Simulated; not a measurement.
# The antisite Al_H in AlH3 (Fd-3m) at charge +1

Wanted: the geometry of Al_H at charge +1 in AlH3 (Fd-3m), and the states that it brings. We take a cell of 128 host atoms with 1 H taken out and 1 Al put in.

Main program and level: unnamed code; plane-wave PAW DFT, LDA, r2SCAN and PBEsol; relaxation and single points of a defect supercell at fixed charge in a uniform background.

### Step 1. The structure

The cell holds 128 atoms: 33 Al and 95 H. Its edges and angles: a = 12.656 Å, b = 12.656 Å, c = 12.656 Å, α = 60.0°, β = 60.0°, γ = 60.0°. It derives from AlH3 (space group Fd-3m). Nearest the centre at fractional (0.349, 0.349, 0.651): Al22 at 0.00 Å, Al19 at 1.71 Å, Al20 at 1.71 Å, H13 at 2.33 Å, H15 at 2.33 Å, H32 at 2.33 Å, H30 at 2.33 Å, H25 at 2.50 Å. The cell carries charge +1.

The host's dielectric constants go in as inputs: 3.71 for the electrons alone, 7.72 with the ions, computed on the host (DFPT, LDA).

The cell's shortest repeat is 12.7 Å.

The run is spin-polarised, with the moment locked to 1 μB.

### Step 2. Geometry, LDA

Each atom starts 0.03 Å or so off its site in a random direction: a symmetric start keeps its symmetry, and would miss off-centre moves and Jahn–Teller distortions. Forces are taken at the zone centre alone. The cell holds 1 electron fewer than the neutral one, with a uniform background that keeps it neutral on the whole. The electron count is odd, so at least one spin is unpaired; this run locks the moment at 1 μB.

qp1_M1.relax/input.yaml reads:

```yaml
crystal:
  lattice:
    - [0.0, 4.47456488, 4.47456488]
    - [4.47456488, 0.0, 4.47456488]
    - [4.47456488, 4.47456488, 0.0]
  atoms:
    - { symbol: Al, position: [0.125, 0.625, 0.625] }
    - { symbol: Al, position: [0.625, 0.125, 0.625] }
    - { symbol: Al, position: [0.625, 0.625, 0.125] }
    - { symbol: Al, position: [0.625, 0.625, 0.625] }
    - { symbol: H, position: [0.30253662, 0.30253662, 0.69746338] }
    - { symbol: H, position: [0.69746338, 0.69746338, 0.30253662] }
    - { symbol: H, position: [0.30253662, 0.69746338, 0.30253662] }
    - { symbol: H, position: [0.69746338, 0.30253662, 0.69746338] }
    - { symbol: H, position: [0.69746338, 0.30253662, 0.30253662] }
    - { symbol: H, position: [0.30253662, 0.69746338, 0.69746338] }
    - { symbol: H, position: [0.94746338, 0.94746338, 0.55253662] }
    - { symbol: H, position: [0.55253662, 0.55253662, 0.94746338] }
    - { symbol: H, position: [0.94746338, 0.55253662, 0.94746338] }
    - { symbol: H, position: [0.55253662, 0.94746338, 0.55253662] }
    - { symbol: H, position: [0.55253662, 0.94746338, 0.94746338] }
    - { symbol: H, position: [0.94746338, 0.55253662, 0.55253662] }
  supercell: [2, 2, 2]
  defects: [{ substitution: { at: 21, symbol: Al } }]
total_charge: 1
basis:
  ecutwfc: 420
  xc_grid: 2
hamiltonian:
  xc: lda
kpoints:
  mp_grid: { grid: [1, 1, 1] }
magnetization:
  spin_polarized: true
  initial_magnetization: 1
  spin_locking: { lock_magnetization: hard }
scf:
  occupations: { method: fixed }
  max_iter: 60
output:
  forces: true
  charged_corrections: { epsilon: 3.71, static_epsilon: 7.72 }
relax:
  f_tol: 0.02
  max_steps: 80
  random_displacement: { amplitude: 0.03, seed: 450 }
checkpoint:
  write: "../qp1_M1.relax.run"
  compress: false
  write_wavefunctions: true
  write_every: 100000
```

Launch:

```bash
$ dft run input.yaml --threads 4 --pin off --max-ram 6594MiB --backend cpu --events-out ev --progress --plain --runs-dir out
```

Numbers of over 12 decimals in the logs are rounded to 6 here.

The program printed:

```text
[... repeated set-up lines and file paths are left out, and long positions are rounded to six places ...]
Engine: dft, aarch64-unknown-linux-gnu
Pseudopotentials: kind: paw
Pseudopotential: Al, paw, valence charge 3, recommended cutoff 420 eV (normal), Al.paw
Pseudopotential: H, paw, valence charge 1, recommended cutoff 420 eV (normal), H.paw
Functional definition: SPW92
  exchange = slater_x
  correlation = pw_c
Crystal: 128 atoms, lattice volume = 1433.417 Å³
Basis set: ecut = 420 eV, 27941 PW (Γ), exchange–correlation on 180×180×180 points (8 copies of the dense FFT grid, shifted against one another)
Bands: 225, of which v1, the nominal top of the filled ones, is band 97 counted from 1 (96 counted from 0)
Symmetry: 1 space group operations
k-points: 1
Non-local potential: Al, projectors of the file, l = 0: 2, l = 1: 2, l = 2: 1
Non-local potential: H, projectors of the file, l = 0: 2, l = 1: 1
PAW form: soft (Blöchl's): semilocal exchange-correlation on the pseudo side does not see the compensation charge
PAW frozen core: Al, regenerated for the run's functional, and the local potential with it (the file was generated under x = pbe(κ = 0.804, μ = 0.219515), c = pbe(β = 0.066725))
PAW one-centre angular grid: Al, 110 points (default); XC on 64 Gauss nodes
PAW one-centre angular grid: H, 110 points (default); XC on 64 Gauss nodes
Initial density: superposition of atomic densities (chi_scale 0.1, normalization cell, long waves kept (reshape's long-wave potential 0.07 eV rms))
Starting moments: Σ|m| = 1 μB on 128 of 128 sites
Initial wavefunctions: pseudopotential atomic-orbital guess
Functional: x = slater, c = lda
SCF iter   1: F=—  HF=-18421.188354 eV  |F-HF|=—  |Δ(HF+E_count)|=         —  Δρ=3.71e-2 (↑3.71e-2 ↓3.69e-2)  dr2=6.80e1  dr2_m=7.78e-2  M=1.000 μB ∫|m|=1.025 μB  β_m=0.30  ethr=3.10e-3  ⟨swp⟩=5.0  Hψ=1478  notcnv=0  defer=250
preconditioner: auto → Resta (q_TF=auto, 1.953 Å⁻¹)  ε∞=2.4  [insulator: Δε(μ)=1.169 eV  Ē_g=11.439 eV  n_scr=168 (ndim 8)  ℏωp=13.6 eV  f_vac=0.006  ε∞_Penn≈2.4]
spin=Collinear: Resta preconditioning applied to the charge; magnetization (m = ρ↑ − ρ↓) channel mixes plain (no charge-response kernel on spin).
SCF iter   2: F=—  HF=-18407.032863 eV  |F-HF|=—  |Δ(HF+E_count)|=    1.42e1  Δρ=2.49e-2 (↑2.49e-2 ↓2.49e-2)  dr2=3.28e1  dr2_m=3.87e-2  M=1.000 μB ∫|m|=1.021 μB  β_m=0.63  ethr=3.10e-3  ⟨swp⟩=4.0  Hψ=666  notcnv=0  defer=252
SCF iter   3: F=—  HF=-18393.664158 eV  |F-HF|=—  |Δ(HF+E_count)|=    1.34e1  Δρ=2.05e-3 (↑2.05e-3 ↓2.00e-3)  dr2=2.85e-1  dr2_m=1.46e-4  M=1.000 μB ∫|m|=1.038 μB  β_m=0.79  ethr=3.10e-3  ⟨swp⟩=4.0  Hψ=411  notcnv=0  defer=252
SCF iter   4: F=—  HF=-18393.737539 eV  |F-HF|=—  |Δ(HF+E_count)|=   7.34e-2  Δρ=5.39e-4 (↑5.39e-4 ↓5.15e-4)  dr2=4.48e-2  dr2_m=5.17e-5  M=1.000 μB ∫|m|=1.043 μB  β_m=0.83  ethr=1.48e-4  ⟨swp⟩=2.0  Hψ=482  notcnv=0  defer=247
SCF iter   5: F=—  HF=-18393.756373 eV  |F-HF|=—  |Δ(HF+E_count)|=   1.88e-2  Δρ=2.02e-4 (↑2.02e-4 ↓1.79e-4)  dr2=7.86e-3  dr2_m=1.33e-5  M=1.000 μB ∫|m|=1.045 μB  β_m=0.78  ethr=2.32e-5  ⟨swp⟩=3.0  Hψ=381  notcnv=0  defer=253
SCF iter   6: F=—  HF=-18393.758055 eV  |F-HF|=—  |Δ(HF+E_count)|=   1.68e-3  Δρ=5.69e-5 (↑5.69e-5 ↓5.65e-5)  dr2=2.98e-4  dr2_m=2.08e-7  M=1.000 μB ∫|m|=1.045 μB  β_m=0.85  ethr=4.07e-6  ⟨swp⟩=3.0  Hψ=485  notcnv=0  defer=251
SCF iter   7: F=—  HF=-18393.758577 eV  |F-HF|=—  |Δ(HF+E_count)|=   5.21e-4  Δρ=1.86e-5 (↑1.86e-5 ↓1.81e-5)  dr2=6.02e-5  dr2_m=7.42e-8  M=1.000 μB ∫|m|=1.045 μB  β_m=0.77  ethr=1.54e-7  ⟨swp⟩=2.0  Hψ=403  notcnv=0  defer=252
SCF iter   8: F=-18393.758598 eV  HF=-18393.758596 eV  |F-HF|=2.49e-6  |Δ(HF+E_count)|=   1.87e-5  Δρ=4.25e-6 (↑4.25e-6 ↓3.93e-6)  dr2=1.57e-6  dr2_m=2.06e-9  M=1.000 μB ∫|m|=1.045 μB  ethr=5.18e-9  ⟨swp⟩=3.0  Hψ=1135  notcnv=0
SCF 1 converged in 8 iterations: F = -18393.758598 eV  dr2 = 1.57e-6
  greatest PAW one-centre occupation: 0.738 electrons in one spin orbital (limit 2), on the Al atom at site 21 (counted from 0), in its partial waves of l = 0
relax step   1: F+E_penalty+E_count = -18393.75859801 eV  Δ(F+E_penalty+E_count) = +0.000e0 eV  max|allowed force component| = 1.537e1 eV/Å  Δτ_max = 0.0000 Å  (8 SCF iters, dr2 threshold 1.00e-5 eV, accepted)
[... the SCF cycles and remarks between the steps are left out from here to the last step ...]
relax step   2: F+E_penalty+E_count = -18401.12993855 eV  Δ(F+E_penalty+E_count) = -7.371e0 eV  max|allowed force component| = 7.528e0 eV/Å  Δτ_max = 0.1949 Å  (5 SCF iters, dr2 threshold 1.00e-4 eV, accepted)
relax step   3: F+E_penalty+E_count = -18404.01574313 eV  Δ(F+E_penalty+E_count) = -2.886e0 eV  max|allowed force component| = 4.025e0 eV/Å  Δτ_max = 0.1949 Å  (13 SCF iters, dr2 threshold 1.00e-4 eV, accepted)
relax step   4: F+E_penalty+E_count = -18405.34698272 eV  Δ(F+E_penalty+E_count) = -1.331e0 eV  max|allowed force component| = 3.842e0 eV/Å  Δτ_max = 0.1948 Å  (7 SCF iters, dr2 threshold 1.00e-4 eV, accepted)
relax step   5: F+E_penalty+E_count = -18406.19229335 eV  Δ(F+E_penalty+E_count) = -8.453e-1 eV  max|allowed force component| = 2.490e0 eV/Å  Δτ_max = 0.1964 Å  (5 SCF iters, dr2 threshold 1.00e-4 eV, accepted)
relax step   6: F+E_penalty+E_count = -18406.71193217 eV  Δ(F+E_penalty+E_count) = -5.196e-1 eV  max|allowed force component| = 1.433e0 eV/Å  Δτ_max = 0.1950 Å  (5 SCF iters, dr2 threshold 1.00e-4 eV, accepted)
relax step   7: F+E_penalty+E_count = -18407.03569201 eV  Δ(F+E_penalty+E_count) = -3.238e-1 eV  max|allowed force component| = 7.506e-1 eV/Å  Δτ_max = 0.1949 Å  (5 SCF iters, dr2 threshold 1.00e-4 eV, accepted)
relax step   8: F+E_penalty+E_count = -18407.22737719 eV  Δ(F+E_penalty+E_count) = -1.917e-1 eV  max|allowed force component| = 2.960e-1 eV/Å  Δτ_max = 0.1949 Å  (5 SCF iters, dr2 threshold 1.00e-4 eV, accepted)
relax step   9: F+E_penalty+E_count = -18407.34550751 eV  Δ(F+E_penalty+E_count) = -1.181e-1 eV  max|allowed force component| = 2.036e-1 eV/Å  Δτ_max = 0.2000 Å  (6 SCF iters, dr2 threshold 1.36e-5 eV, accepted)
relax step  10: F+E_penalty+E_count = -18407.40727542 eV  Δ(F+E_penalty+E_count) = -6.177e-2 eV  max|allowed force component| = 1.629e-1 eV/Å  Δτ_max = 0.2000 Å  (7 SCF iters, dr2 threshold 6.45e-6 eV, accepted)
relax step  11: F+E_penalty+E_count = -18407.41640510 eV  Δ(F+E_penalty+E_count) = -9.130e-3 eV  max|allowed force component| = 1.066e-1 eV/Å  Δτ_max = 0.2000 Å  (6 SCF iters, dr2 threshold 1.26e-5 eV, accepted)
relax step  12: F+E_penalty+E_count = -18407.42115965 eV  Δ(F+E_penalty+E_count) = -4.755e-3 eV  max|allowed force component| = 6.533e-2 eV/Å  Δτ_max = 0.0962 Å  (6 SCF iters, dr2 threshold 4.87e-6 eV, accepted)
relax step  13: F+E_penalty+E_count = -18407.42585623 eV  Δ(F+E_penalty+E_count) = -4.697e-3 eV  max|allowed force component| = 3.320e-2 eV/Å  Δτ_max = 0.0623 Å  (6 SCF iters, dr2 threshold 1.60e-6 eV, accepted)
SCF iter   1: F=—  HF=-18407.426927 eV  |F-HF|=—  |Δ(HF+E_count)|=         —  Δρ=2.76e-4 (↑2.68e-4 ↓2.76e-4)  dr2=3.40e-3  dr2_m=1.37e-5  M=1.000 μB ∫|m|=1.041 μB  β_m=0.30  ethr=1.35e-5  ⟨swp⟩=5.0  Hψ=769  notcnv=0  defer=253
SCF iter   2: F=—  HF=-18407.426407 eV  |F-HF|=—  |Δ(HF+E_count)|=   5.20e-4  Δρ=1.93e-4 (↑1.88e-4 ↓1.93e-4)  dr2=1.58e-3  dr2_m=6.86e-6  M=1.000 μB ∫|m|=1.041 μB  β_m=0.63  ethr=1.76e-6  ⟨swp⟩=1.0  Hψ=466  notcnv=0  defer=247
SCF iter   3: F=—  HF=-18407.425959 eV  |F-HF|=—  |Δ(HF+E_count)|=   4.48e-4  Δρ=1.22e-5 (↑1.18e-5 ↓1.22e-5)  dr2=8.21e-6  dr2_m=9.96e-8  M=1.000 μB ∫|m|=1.041 μB  β_m=0.67  ethr=8.20e-7  ⟨swp⟩=2.0  Hψ=382  notcnv=0  defer=244
SCF iter   4: F=—  HF=-18407.426305 eV  |F-HF|=—  |Δ(HF+E_count)|=   3.46e-4  Δρ=2.83e-6 (↑2.83e-6 ↓2.77e-6)  dr2=5.34e-7  dr2_m=1.06e-8  M=1.000 μB ∫|m|=1.041 μB  β_m=0.77  ethr=4.26e-9  ⟨swp⟩=2.0  Hψ=343  notcnv=0  defer=244
iter 5 did not close the SCF: its close was put off for a magnetic moment that had not settled (scf_convergence_deferred on its scf_iter line)
SCF iter   5: F=-18407.426305 eV  HF=-18407.426305 eV  |F-HF|=1.47e-8  |Δ(HF+E_count)|=   8.27e-8  Δρ=7.15e-7 (↑6.71e-7 ↓7.15e-7)  dr2=4.46e-8  dr2_m=9.84e-10  M=1.000 μB ∫|m|=1.041 μB  β_m=0.84  ethr=5.18e-11  ⟨swp⟩=4.0  Hψ=964  notcnv=0
SCF iter   6: F=-18407.426305 eV  HF=-18407.426305 eV  |F-HF|=2.10e-9  |Δ(HF+E_count)|=   2.19e-8  Δρ=1.74e-7 (↑1.74e-7 ↓1.61e-7)  dr2=3.81e-9  dr2_m=2.90e-11  M=1.000 μB ∫|m|=1.041 μB  ethr=2.31e-11  ⟨swp⟩=2.0  Hψ=825  notcnv=0
SCF 14 converged in 6 iterations: F = -18407.426305 eV  dr2 = 3.81e-9
relax step  14: F+E_penalty+E_count = -18407.42630532 eV  Δ(F+E_penalty+E_count) = -4.491e-4 eV  max|allowed force component| = 1.534e-2 eV/Å  Δτ_max = 0.0214 Å  (6 SCF iters, accepted)
NSCF: frozen V_eff on 1 k-points
the band table was solved once a step of the walk had ended and its energy, with any forces and stress, was formed, with the checks that follow a solve (3011 applications of the Hamiltonian). They found nothing against the state; [...]
SCF converged after 6 iterations
Stability checked in part: among states of this total moment the steps that led to this state did not find it unstable. No probe was made; neither looks for a lower state of another moment (fixed_total_moment; see scf.lower_state_search)
Magnetization: 1.0000 μB (97.0000 up, 96.0000 down)
Absolute magnetization: 1.0466 μB (∫|ρ↑−ρ↓|, with the PAW one-centre terms)
Spin contamination: 0.0015 ħ² per cell (⟨S²⟩ above its minimum at these occupations)
Per-site moments (μB) at R_I (Å): [(1.3650877560376636e-5, 0.702166), (1.2987219812847746e-5, 0.702086), (-8.59628569742292e-5, 0.698519), [... 125 left out ...]
Free energy (F): -18407.426305 eV
Harris-Foulkes:  -18407.426305 eV  (|F-HF|=2.10e-9)
Internal energy: -18407.426305 eV  (E = F + TS)
E sigma→0 (E₀):  -18407.426305 eV
Fermi energy:    1.003443 (↑ 1.003443, ↓ 0.044306) eV
--- Per-component energies (eV) ---
  E_band       = -757.263826
  E_kinetic    = 2090.666519
  E_local      = -3110.671923  (includes V_loc(G=0)·N_el)
  E_nonlocal   = 479.282235
  E_hartree    = 1014.961928
  E_xc         = -2131.399670
  E_vxc        = -2055.858597  (∫ρ·V_xc dr)
  E_paw        = -14673.994818  (= ΣΔE_a)
  E_vpaw       = -190.487785  (= ΣTr[D̂ρ^β])
  E_aug_tail   = -0.118224  (compensation charges beyond the density's cutoff)
  E_ewald      = -2077.990997
  E_core_change = 1.838646  (= ΣΔE_core)
  E_smearing   = -0.000000  (= −TS)
  E_closure    = 0.000000  (closes the sum)
  E_deformation_potential = 7.787154  (in the stress; not in F)
  Σ components = -18407.426305   (vs F -18407.426305, Δ=0.00e0)
--- Forces (eV/Å), atoms counted from 1 ---
  atom   1  Al     0.00167608    -0.00159288    -0.00061184
  atom   2  Al     0.00046425     0.00072253    -0.00139167
  [... 10 atoms left out ...]
  atom  13  H     -0.00081748    -0.00103604    -0.00060498
  [... 1 atom left out ...]
  atom  15  H     -0.00519197    -0.00748599     0.00052923
  [... 3 atoms left out ...]
  atom  19  Al     0.01523966     0.00921139     0.00478130
  atom  20  Al    -0.01533631    -0.01245749     0.00256587
  [... 1 atom left out ...]
  atom  22  Al    -0.01250201    -0.00676403     0.00413502
  atom  23  H      0.00082600    -0.00322407    -0.00449363
  atom  24  H     -0.00031298     0.00490653    -0.00364918
  [... 1 atom left out ...]
  atom  26  H      0.00550196    -0.00143582    -0.00320795
  [... 3 atoms left out ...]
  atom  30  H      0.00295904     0.00541044     0.00057611
  [... 1 atom left out ...]
  atom  32  H      0.00844467     0.01290602    -0.00233474
  [... 96 atoms left out ...]
  max |Σ_I F_I| component: 6.97e-6 eV/Å
--- Charged-cell corrections in eV (Makov–Payne, q = +1.000 e, ε = 7.720) ---
  F (periodic)     = -18407.426305  (uncorrected; the corrections below are reported, never added to it)
  E_corr1          = +0.238902  (monopole, q²α_M/2εL)
  F Makov-Payne    = -18407.187403  (F + E_corr1; no measured alignment; for a localised charge, not one spread in a band: unchecked)
  no potential alignment in this run, which stands beside a crystal: run the host's input off dft write-host-input, and read the two finished runs by dft place-levels (neither reads a slab, a wire or a sheet, whose cell leaves a vacuum)
--- Band table (eV) ---
  k-point 0 ↑: bands = ["-9.2923", "-8.7559", "-8.5343", "-8.5169", [... 217 left out ...] "10.4691", "10.4904", "10.5735", "10.5967"]
  k-point 0 ↓: bands = ["-9.2500", "-8.7241", "-8.5260", "-8.5047", [... 217 left out ...] "10.4825", "10.5136", "10.6074", "10.6162"]
--- Relaxed structure (14 steps of the walk, 14 accepted, 0 SCFs on fresh bases) ---
  F+E_penalty+E_count = -18407.42630532 eV   max|allowed force component| = 1.534e-2 eV/Å
  atoms:
    - { symbol: Al, position: [0.062736, 0.313410, 0.312637] }
    - { symbol: Al, position: [0.313191, 0.062965, 0.312642] }
    [... 10 atoms left out ...]
    - { symbol: H, position: [0.475936, 0.279515, 0.478846] }
    [... 1 atom left out ...]
    - { symbol: H, position: [0.279261, 0.476226, 0.478965] }
    [... 3 atoms left out ...]
    - { symbol: Al, position: [0.314436, 0.314667, 0.563964] }
    - { symbol: Al, position: [0.299011, 0.299386, 0.829090] }
    [... 1 atom left out ...]
    - { symbol: Al, position: [0.436649, 0.438318, 0.606869] }
    - { symbol: H, position: [0.154736, 0.352493, 0.656616] }
    - { symbol: H, position: [0.350507, 0.141116, 0.857134] }
    [... 1 atom left out ...]
    - { symbol: H, position: [0.140764, 0.350700, 0.857183] }
    [... 3 atoms left out ...]
    - { symbol: H, position: [0.286485, 0.467211, 0.762583] }
    [... 1 atom left out ...]
    - { symbol: H, position: [0.466620, 0.287453, 0.761923] }
    [... 96 atoms left out ...]
```

The job ended after 2.6 min (4 threads of Arm Neoverse V2, shared host; peak memory 2 GiB).

Step by step:

```csv
step,energy less that of the first step (eV),largest force component (eV/Å)
1,0.0000,15.3707
2,-7.3713,7.5280
3,-10.2571,4.0254
4,-11.5884,3.8418
5,-12.4337,2.4904
6,-12.9533,1.4325
7,-13.2771,0.7506
8,-13.4688,0.2960
9,-13.5869,0.2036
10,-13.6487,0.1629
11,-13.6578,0.1066
12,-13.6626,0.0653
13,-13.6673,0.0332
14,-13.6677,0.0153
```

The atoms that moved most (Å, from the sites as typed, ahead of the random displacement, the mean shift of all atoms taken out):

```csv
atom,dx,dy,dz,length
Al22,0.402,0.390,1.589,1.684
H27,-0.204,-0.206,-0.064,0.297
Al20,0.029,0.028,-0.238,0.241
H32,-0.031,-0.192,0.037,0.198
H30,-0.183,-0.031,0.033,0.189
H25,0.080,0.081,0.066,0.131
H23,0.079,0.079,0.065,0.129
H26,0.091,-0.018,-0.076,0.120
```

The largest force component ends at 0.0153 eV/Å, within the tolerance of 0.02 eV/Å. The energy fell by 13.67 eV, counted from the randomly displaced start.

Neighbours of Al22 at the end:

```csv
atom,distance (Å)
H30,1.977
H32,1.978
H27,2.387
H57,2.579
H87,2.592
Al20,2.693
H15,2.883
H13,2.892
```

(Continued in part 2 of 2.)

[Logs are printed without paths, hosts, clocks, repeated set-up lines and the standing remarks that a program may print on its own settings, such as how far it seeks lower states.]

[Hosts, paths, dates, database ids (printed as entryN), source tags and the programs' standing remarks are cut or masked in the printed files.]

[A defect's name tells the site on which it was built; relaxed atoms can leave that site.]

[For some hosts the program warned that the k-mesh of the response run may be too coarse for force constants and the static dielectric constant; such warnings are not shown here.]
